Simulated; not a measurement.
# Rb_B in BP (F-43m): charge-transition levels and formation energies

Aim: at which Fermi levels does Rb_B in BP (F-43m) change its charge? The model is a cell of 54 host atoms with 1 B taken out and 1 Rb put in.

Program: an electronic-structure code. Level of theory: place-levels on r2SCAN runs: charge-transition levels and formation energies with image-charge correction and potential alignment at the atomic sites; PAW set soft_1. Results are calculated unless marked as measured.

### 1. The structure

The cell holds 54 atoms: 26 B, 27 P and 1 Rb. Its edges and angles: a = 9.623 Å, b = 9.623 Å, c = 9.623 Å, α = 60.0°, β = 60.0°, γ = 60.0°. It derives from BP (space group F-43m). Nearest the centre at fractional (0.667, 0.333, 0.667): Rb47 at 0.00 Å, P22 at 1.96 Å, P40 at 1.96 Å, P24 at 1.96 Å, P28 at 1.96 Å, B41 at 3.21 Å, B35 at 3.21 Å, B29 at 3.21 Å.

As a file:

```xyz
54
Lattice="0.0000 6.8046 6.8046 6.8046 0.0000 6.8046 6.8046 6.8046 0.0000" Properties=species:S:1:pos:R:3 pbc="T T T"
B     0.0000    0.0000    0.0000
P     3.4023    3.4023    3.4023
B     2.2682    2.2682    0.0000
P     5.6705    5.6705    3.4023
B     4.5364    4.5364    0.0000
P     7.9386    7.9386    3.4023
B     2.2682    0.0000    2.2682
P     5.6705    3.4023    5.6705
B     4.5364    2.2682    2.2682
P     7.9386    5.6705    5.6705
B     6.8046    4.5364    2.2682
P    10.2068    7.9386    5.6705
B     4.5364    0.0000    4.5364
P     7.9386    3.4023    7.9386
B     6.8046    2.2682    4.5364
P    10.2068    5.6705    7.9386
B     9.0727    4.5364    4.5364
P    12.4750    7.9386    7.9386
B     0.0000    2.2682    2.2682
P     3.4023    5.6705    5.6705
B     2.2682    4.5364    2.2682
P     5.6705    7.9386    5.6705
B     4.5364    6.8046    2.2682
P     7.9386   10.2068    5.6705
B     2.2682    2.2682    4.5364
P     5.6705    5.6705    7.9386
B     4.5364    4.5364    4.5364
P     7.9386    7.9386    7.9386
B     6.8046    6.8046    4.5364
P    10.2068   10.2068    7.9386
B     4.5364    2.2682    6.8046
P     7.9386    5.6705   10.2068
B     6.8046    4.5364    6.8046
P    10.2068    7.9386   10.2068
B     9.0727    6.8046    6.8046
P    12.4750   10.2068   10.2068
B     0.0000    4.5364    4.5364
P     3.4023    7.9386    7.9386
B     2.2682    6.8046    4.5364
P     5.6705   10.2068    7.9386
B     4.5364    9.0727    4.5364
P     7.9386   12.4750    7.9386
B     2.2682    4.5364    6.8046
P     5.6705    7.9386   10.2068
B     4.5364    6.8046    6.8046
P     7.9386   10.2068   10.2068
Rb    6.8046    9.0727    6.8046
P    10.2068   12.4750   10.2068
B     4.5364    4.5364    9.0727
P     7.9386    7.9386   12.4750
B     6.8046    6.8046    9.0727
P    10.2068   10.2068   12.4750
B     9.0727    9.0727    9.0727
P    12.4750   12.4750   12.4750
```

Screening for the image-charge correction: ε∞ = 9.31, ε0 = 9.42, computed on the host (DFPT, PBEsol, on the r2SCAN cell), and a cell off the functional's own equilibrium shifts the ionic part.

The cell's shortest repeat is 9.6 Å.

### 2. What was run first

A transition level is the Fermi level at which two charge states cost the same, so each charge needs its own total energy, at its own relaxed structure.

Each atom starts 0.05 Å or so off its site in a random direction: a symmetric start keeps its symmetry, and would miss off-centre moves and Jahn–Teller distortions. Forces are taken on a 2×2×2 shifted mesh. The cell holds 2 electrons more than the neutral one, with a uniform background that keeps it neutral on the whole.

The sampling was tested on the host first: at the k-points planned (1x1x1 shifted 0.25 0.25 0.25) its energy lies 0.152 eV an atom from the dense-mesh value, so the final energies take a denser sampling.

One state's input; the others differ in charge, spin, start and seed, and in occupations where the table says so.

qm2.relax/input.yaml

```yaml
crystal:
  lattice:
    - [0.0, 2.26818541, 2.26818541]
    - [2.26818541, 0.0, 2.26818541]
    - [2.26818541, 2.26818541, 0.0]
  atoms:
    - { symbol: B, position: [0.0, 0.0, 0.0] }
    - { symbol: P, position: [0.75, 0.75, 0.75] }
  supercell: [3, 3, 3]
  defects: [{ substitution: { at: 46, symbol: Rb } }]
total_charge: -2
basis:
  ecutwfc: 500
  xc_grid: 2
hamiltonian:
  xc: r2scan
  pseudopotentials: { kind: paw, paw: { folder: soft_1 } }
kpoints:
  mp_grid: { grid: [2, 2, 2], shift: [0.5, 0.5, 0.5] }
scf:
  occupations: { method: fixed }
  max_iter: 60
output:
  forces: true
  charged_corrections: { epsilon: 9.31, static_epsilon: 9.42 }
relax:
  f_tol: 0.02
  max_steps: 80
  random_displacement: { amplitude: 0.05, seed: 2127 }
checkpoint:
  write: "../qm2.relax.run"
  compress: false
  write_wavefunctions: true
  write_every: 100000
```

Command:

```sh
dft run input.yaml --threads 4 --pin off --max-ram 7536MiB --backend cpu --events-out ev --progress --plain --runs-dir out
```

The run of this state that the levels use, under r2SCAN:

qm2.point/input.yaml

```yaml
crystal:
  checkpoint: "../qm2.relax.run"
  host: checkpoint
total_charge: -2
basis:
  ecutwfc: 500
  xc_grid: 2
hamiltonian:
  xc: r2scan
  pseudopotentials: { kind: paw, paw: { folder: soft_1 } }
kpoints:
  mp_grid: { grid: [2, 2, 2], shift: [0.5, 0.5, 0.5] }
scf:
  occupations: { method: fixed }
  max_iter: 60
output:
  forces: true
  eigenvalues: true
  charged_corrections:
    epsilon: 9.31
    static_epsilon: 9.42
    defect_position: [0.666667, 0.333333, 0.666667]
  eigenstates: { localisation: true }
  populations: true
checkpoint:
  read: "../qm2.relax.run"
  write: "../qm2.point.run"
  compress: false
  write_wavefunctions: false
  write_every: 100000
```

Relaxations under r2SCAN at a 2×2×2 shifted mesh; times on 4 threads of Arm Neoverse V1, shared host:

```csv
charge,moment (μB),occupations,outcome,steps,largest displacement against the far atoms (Å),time
−2,0,fixed,converged,11,0.84,4.2 min
−1,1,fixed,converged,17,0.83,19 min
0,0,fixed,converged,15,0.82,6.1 min
0,2,fixed,converged,11,0.78,12 min
+1,1,fixed,converged,11,0.77,11 min
+1,3,fixed,converged,7,0.69,7.4 min
−2,2,fixed,converged,14,0.84,16 min
```

Single points under r2SCAN at a 2×2×2 shifted mesh; times on 4 threads of Arm Neoverse V1, shared host:

```csv
charge,moment (μB),occupations,outcome,time
−2,0,fixed,converged,23 s
−1,1,fixed,converged,61 s
0,0,fixed,converged,27 s
0,2,fixed,converged,61 s
+1,1,fixed,converged,55 s
+1,3,fixed,converged,56 s
−2,2,fixed,converged,54 s
```

Distances (Å) from Rb47 to the nearest atoms after relaxation with r2SCAN:

```csv
charge,moment (μB),1.,2.,3.,4.,5.,6.
−2,0,P 2.66,P 2.67,P 2.67,P 2.71,B 2.80,B 2.81
−2,2,P 2.61,P 2.62,P 2.63,P 2.72,B 2.77,B 2.80
−1,1,P 2.62,P 2.62,P 2.63,P 2.72,B 2.78,B 2.80
0,0,P 2.58,P 2.59,P 2.59,P 2.72,B 2.76,B 2.79
0,2,P 2.66,P 2.67,P 2.67,P 2.67,B 3.17,B 3.17
+1,1,P 2.64,P 2.64,P 2.65,P 2.66,B 3.17,B 3.17
+1,3,P 2.64,P 2.64,P 2.65,P 2.65,B 3.23,B 3.23
```

### 3. place-levels, r2SCAN

A charged cell interacts with its images and the background, and its potential has another zero than the host's. place-levels removes the first by a point-charge model, screened by the static dielectric constant since the ions have relaxed around the charge, and the second by comparing potentials at atoms far from the defect.

The host is a run of the defect-free crystal in the same cutoffs, grids and k-points, so that basis and sampling errors cancel in part in the differences. The host is run in a cell of 2 atoms on a matching mesh. Its band edges are searched through the zone by a band path, so the gap is smaller than, or equal to, that on the mesh. Chemical potentials are energies per atom of B (alpha-rhombohedral (B12)) and Rb (bcc), run with the same functional and cutoff.

levels.point.yaml

```yaml
host:
  run: host.point.run
states: [qm2.point.run, qm1_M1.point.run, q0.point.run, q0_M2.point.run, qp1_M1.point.run, qp1_M3.point.run, qm2_M2.point.run]
geometry_from:
  qm2.point.run: qm2.relax.run
  qm1_M1.point.run: qm1_M1.relax.run
  q0.point.run: q0.relax.run
  q0_M2.point.run: q0_M2.relax.run
  qp1_M1.point.run: qp1_M1.relax.run
  qp1_M3.point.run: qp1_M3.relax.run
  qm2_M2.point.run: qm2_M2.relax.run
  host.point.run: host.relax.run
chemical_potentials:
  B:
    energy: -156.554104
    dataset: <sha256 of the dataset>
  Rb:
    energy: -3278.008174
    dataset: <sha256 of the dataset>
epsilon: 9.31
static_epsilon: 9.42
vertical:
  - { from: qm2.point.run, to: qm2.point_neutral.run }
  - { from: qm1_M1.point.run, to: qm1_M1.point_neutral.run }
  - { from: qp1_M1.point.run, to: qp1_M1.point_neutral.run }
  - { from: qm2_M2.point.run, to: qm2_M2.point_neutral.run }
```

Command:

```sh
dft place-levels levels.point.yaml -- --threads 4 --pin off --max-ram 7536MiB
```

Numbers of over 12 decimals in the logs are rounded to 6 here.

What it wrote:

```text
[... repeated set-up lines and file paths are left out, and long positions are rounded to six places ...]
(+1/0) 0.603 eV above the valence edge, 0.804 eV under the conduction edge
(0/-1) 1.121 eV above the valence edge, 0.286 eV under the conduction edge
(-1/-2) 1.494 eV above the valence edge (+1.593 eV without the band-filling correction), in the conduction band
formation energy of charge +1: +9.953 eV with the Fermi level at the valence edge
formation energy of charge 0: +10.556 eV with the Fermi level at the valence edge
formation energy of charge -1: +11.677 eV with the Fermi level at the valence edge
formation energy of charge -2: +13.172 eV with the Fermi level at the valence edge
vertical -2 to 0: no energy, since no alignment is typed
  the change from vertical[0].from (qm2.point.run) to vertical[0].to (qm2.point_neutral.run): by its potential at epsilon 9.31 it stands at 0.540 0.251 0.541, with an rms radius of about 3.2 Å (2.0 1.5 2.0 Å across the planes of the cell's vectors); [...]
vertical -1 to 0: no energy, since no alignment is typed
  the change from vertical[1].from (qm1_M1.point.run) to vertical[1].to (qm1_M1.point_neutral.run): by its potential at epsilon 9.31 it stands at 0.539 0.251 0.528, with an rms radius of about 3.2 Å (2.0 1.3 2.1 Å across the planes of the cell's vectors); [...]
vertical +1 to 0: no energy, since no alignment is typed
  the change from vertical[2].from (qp1_M1.point.run) to vertical[2].to (qp1_M1.point_neutral.run): by its potential at epsilon 9.31 it stands at 0.574 0.233 0.567, with an rms radius of about 2.9 Å (1.7 1.6 1.6 Å across the planes of the cell's vectors); [...]
vertical -2 to 0: no energy, since no alignment is typed
  the change from vertical[3].from (qm2_M2.point.run) to vertical[3].to (qm2_M2.point_neutral.run): by its potential at epsilon 9.31 it stands at 0.523 0.166 0.566, with an rms radius of about 4.0 Å (2.5 2.6 1.9 Å across the planes of the cell's vectors); [...]
  edges by r2scan, gap 1.407 eV; the host is sampled to repeats of 19.25 Å
  the defect's cells are sampled to repeats of 19.25 Å, like sampling
  charge +1: -27871.3213 eV with its correction of +0.501 eV, at epsilon 9.42, aligned at sites: +0.2435 eV, mean over 19 atomic sites at or beyond 4.81 Å from the defect at [0.6667, 0.3333, 0.6667], with +0.000000 for the charge's moments and without [...]
  charge 0: +0.000 eV for its dipole among its images, +0.000 omitted
  charge -1: -27851.1377 eV with its correction of -0.109 eV, at epsilon 9.42, aligned at sites: +0.3665 eV, mean over 19 atomic sites at or beyond 4.81 Å from the defect at [0.6667, 0.3333, 0.6667], with +0.000000 for the charge's moments and without [...]
  charge -2: -27840.3157 eV with its correction of +0.144 eV, at epsilon 9.42, aligned at sites: +0.4431 eV, mean over 19 atomic sites at or beyond 4.81 Å from the defect at [0.6667, 0.3333, 0.6667], with +0.000000 for the charge's moments and without [...]
  charge +1: states[5] (qp1_M3.point.run) stands 0.200 eV higher, with a moment of 3.00 μB against 1.00
  charge 0: states[2] (q0.point.run) stands 0.047 eV higher, with a moment of 0.00 μB against 2.00
  charge -2: states[6] (qm2_M2.point.run) stands 0.857 eV higher, with a moment of 2.00 μB against 0.00
  of states[4] (qp1_M1.point.run): it parts from the run at its places by a charge that spreads by about 1.7 Å along one vector (1.4 Å or more is wide), by its potential at epsilon 9.31, taken for that of held ions (one typed too small widens it), where the [...]
  of states[3] (q0_M2.point.run): stability_check_not_made
  of states[1] (qm1_M1.point.run): it parts from the run at its places by a charge that spreads by about 2.1 Å along one vector (1.4 Å or more is wide), by its potential at epsilon 9.31, taken for that of held ions (one typed too small widens it), where the [...]
  of states[0] (qm2.point.run): it parts from the run at its places by a charge that spreads by about 2 Å along one vector (1.4 Å or more is wide), by its potential at epsilon 9.31, taken for that of held ions (one typed too small widens it), where the cell [...]
  of states[5] (qp1_M3.point.run): how wide its charge is, is not read beside other atoms or cores, and a band state would take no correction. [...]
  of states[2] (q0.point.run): the far atoms show a dipole or second moment of the defect's charge, for which the correction takes or leaves out 0.454 eV: further moments aren't read, and the relaxed atoms' own pattern can pass for one, so compare a larger [...]
  of states[6] (qm2_M2.point.run): it parts from the run at its places by a charge that spreads by about 2.6 Å along one vector (1.4 Å or more is wide), by its potential at epsilon 9.31, taken for that of held ions (one typed too small widens it), where the [...]
  of vertical[0].from (qm2.point.run): it parts from the run at its places by a charge that spreads by about 2 Å along one vector (1.4 Å or more is wide), by its potential at epsilon 9.31, taken for that of held ions (one typed too small widens it), where the [...]
  of vertical[0].to (qm2.point_neutral.run): band_overlap_at_count
  of vertical[1].from (qm1_M1.point.run): stability_check_not_made; [...]
  of vertical[1].to (qm1_M1.point_neutral.run): band_overlap_at_count
  of vertical[2].from (qp1_M1.point.run): band_overlap_at_count; stability_check_not_made; of the run under geometry_from: band_overlap_at_count; [...]
  of vertical[2].to (qp1_M1.point_neutral.run): band_overlap_at_count
  of vertical[3].from (qm2_M2.point.run): its moments are held at its close (magnetization.spin_locking), by a field of 0.449 eV a Bohr magneton, and its energy and levels are of the state that this holds: a run that lets them go can end lower; [...]
  of vertical[3].to (qm2_M2.point_neutral.run): band_overlap_at_count
```

The job ended after 0.65 s (4 threads of Arm Neoverse V1, shared host).

Levels between the charges placed, in eV above the valence top:

```csv
,gap (eV),(+1/0),(0/−1),(−1/−2)
r2SCAN,1.41,0.60,1.12,1.49
```

Corrections by state:

```csv
charge,moment (μB),image terms and alignment (eV),band filling (eV),ε used,"over the lowest of its charge, as the program ranks them, band filling apart (eV)"
+1,1.0,0.501,-,9.42,0.000
0,2.0,0.000,-,-,0.000
−1,1.0,-0.109,-,9.42,0.000
−2,0.0,0.144,-0.098,9.42,0.000
+1,3.0,0.510,-,9.42,0.200
0,0.0,0.000,-,-,0.047
−2,2.0,0.119,-,9.42,0.857
```

The charged structures listed were also run neutral, and place-levels reads from each pair, by the potential or the spins, how wide the charge is by which they differ; that can be the carrier of either run.

```csv
charge,rms radius (Å),spread where it is widest against the cell (Å),wide from (Å),reading
+1,2.9,1.68,1.36,wide
−1,3.2,2.12,1.36,wide
−2,3.2,1.97,1.36,wide
```

The neutral runs of these pairs need not share the spin of the lowest neutral state, and very wide values only mean spread over the cell.

From the program's caveats on the states, each cut to its opening words:

- charge +1 (1 μB): it parts from the run at its places by a charge that spreads by about 1.7 Å along one vector (1.4 Å or more is wide), by its potential at epsilon 9.31, taken [...]
- charge +1 (1 μB): its alignment with the host at atomic sites is doubtful: the mean over the far sites moves by -0.1599 eV from their farther parts to their nearer, more than [...]
- charge +1 (1 μB), −2 (2 μB): filled levels lie above empty ones at the fixed electron count
- charge +1 (1 μB), 0 (2 μB), −1 (1 μB), +1 (3 μB), −2 (2 μB): flagged: stability check not made
- charge −1 (1 μB): it parts from the run at its places by a charge that spreads by about 2.1 Å along one vector (1.4 Å or more is wide), by its potential at epsilon 9.31, taken [...]
- charge −1 (1 μB): its alignment with the host at atomic sites is doubtful: the mean over the far sites moves by +0.1054 eV from their farther parts to their nearer, more than [...]
- charge −2: it parts from the run at its places by a charge that spreads by about 2 Å along one vector (1.4 Å or more is wide), by its potential at epsilon 9.31, taken for [...]
- charge −2: a band-filling correction moves a carrier to the host's band edge, which changes its energy by -0.098 eV
- charge −2: its alignment with the host at atomic sites is doubtful: the mean over the far sites moves by +0.2104 eV from their farther parts to their nearer, more than [...]
- charge +1 (3 μB): how wide its charge is, is not read beside other atoms or cores, and a band state would take no correction
- charge +1 (3 μB): its alignment with the host at atomic sites is doubtful: the mean over the far sites moves by -0.1330 eV from their farther parts to their nearer, more than [...]
- charge 0: the far atoms show a dipole or second moment of the defect's charge, for which the correction takes or leaves out 0.454 eV: further moments aren't read, and [...]
- charge −2 (2 μB): it parts from the run at its places by a charge that spreads by about 2.6 Å along one vector (1.4 Å or more is wide), by its potential at epsilon 9.31, taken [...]
- charge −2 (2 μB): its alignment with the host at atomic sites is doubtful: the mean over the far sites moves by +0.0792 eV from their farther parts to their nearer, more than [...]

Chemical potentials of the elements' reference phases, run alike. Formation energy by charge state (elemental references; gap 1.41 eV):

```csv
charge,at valence top (eV),at conduction bottom (eV),correction included (eV)
+1,9.95,11.36,0.50
0,10.56,10.56,0.00
−1,11.68,10.27,-0.11
−2,13.17,10.36,0.05
```

(Fermi level (eV), lowest formation energy (eV)): (0.00, 9.95), (0.13, 10.08), (0.26, 10.21), (0.38, 10.34), (0.51, 10.46), (0.64, 10.56), (0.77, 10.56), (0.90, 10.56), (1.02, 10.56), (1.15, 10.53), (1.28, 10.40), (1.41, 10.27)

### 4. Summary of results

```yaml
gap_of_the_host: 1.41 eV (r2SCAN)
level_plus_1_over_0: 0.60 eV above the valence top
level_0_minus_1: 1.12 eV above the valence top
level_minus_1_minus_2: 1.49 eV above the valence top, past the conduction bottom (1.59 eV above the valence top without the band-filling term)
lowest_of_the_charges_placed_just_above_the_valence_top_0p02_ev: +1
lowest_of_the_charges_placed_just_below_the_conduction_bottom_0p02_ev: −1
lowest_formation_energy_at_mid_gap_of_the_charges_run_elemental_references: 10.56 eV
```

**Reading.** Of the charges placed (−2, −1, 0 and +1), the lowest changes at 0.60 eV (+1/0) and 1.12 eV (0/−1) above the valence top, in a gap of 1.41 eV. Charges above +1 were not placed, so these runs say nothing of levels that involve them. States placed: +1 at 1 μB and 3 μB; 0 at 2 μB and 0 μB; −1 at 1 μB; −2 at 0 μB and 2 μB. Other spin states or structures, where not listed, weren't placed. The program finds carriers beyond a band edge of the host and adds a band-filling term at charge −2 (-0.10 eV); steps to such a charge show no bound level, and a defect level inside a band would be read the same way. Rb is taken at its element; compounds, which aren't counted here, bound the chemical potentials and would shift these formation energies. The program doubts the alignment of potentials for at least one state, a sign that the cell is small. Limits: r2SCAN makes the gap too small and tends to spread out bound carriers.

[Logs are printed without paths, hosts, clocks, repeated set-up lines and the standing remarks that a program may print on its own settings, such as how far it seeks lower states.]

[Hosts, paths, dates, database ids (printed as entryN), source tags and the programs' standing remarks are cut or masked in the printed files.]

[Where a table of states has a column of steps, it counts the stored structures, which are thinned; the runs took as many ionic steps or more.]

[A defect's name tells the site on which it was built; relaxed atoms can leave that site.]

[For some hosts the program warned that the k-mesh of the response run may be too coarse for force constants and the static dielectric constant; such warnings are not shown here.]
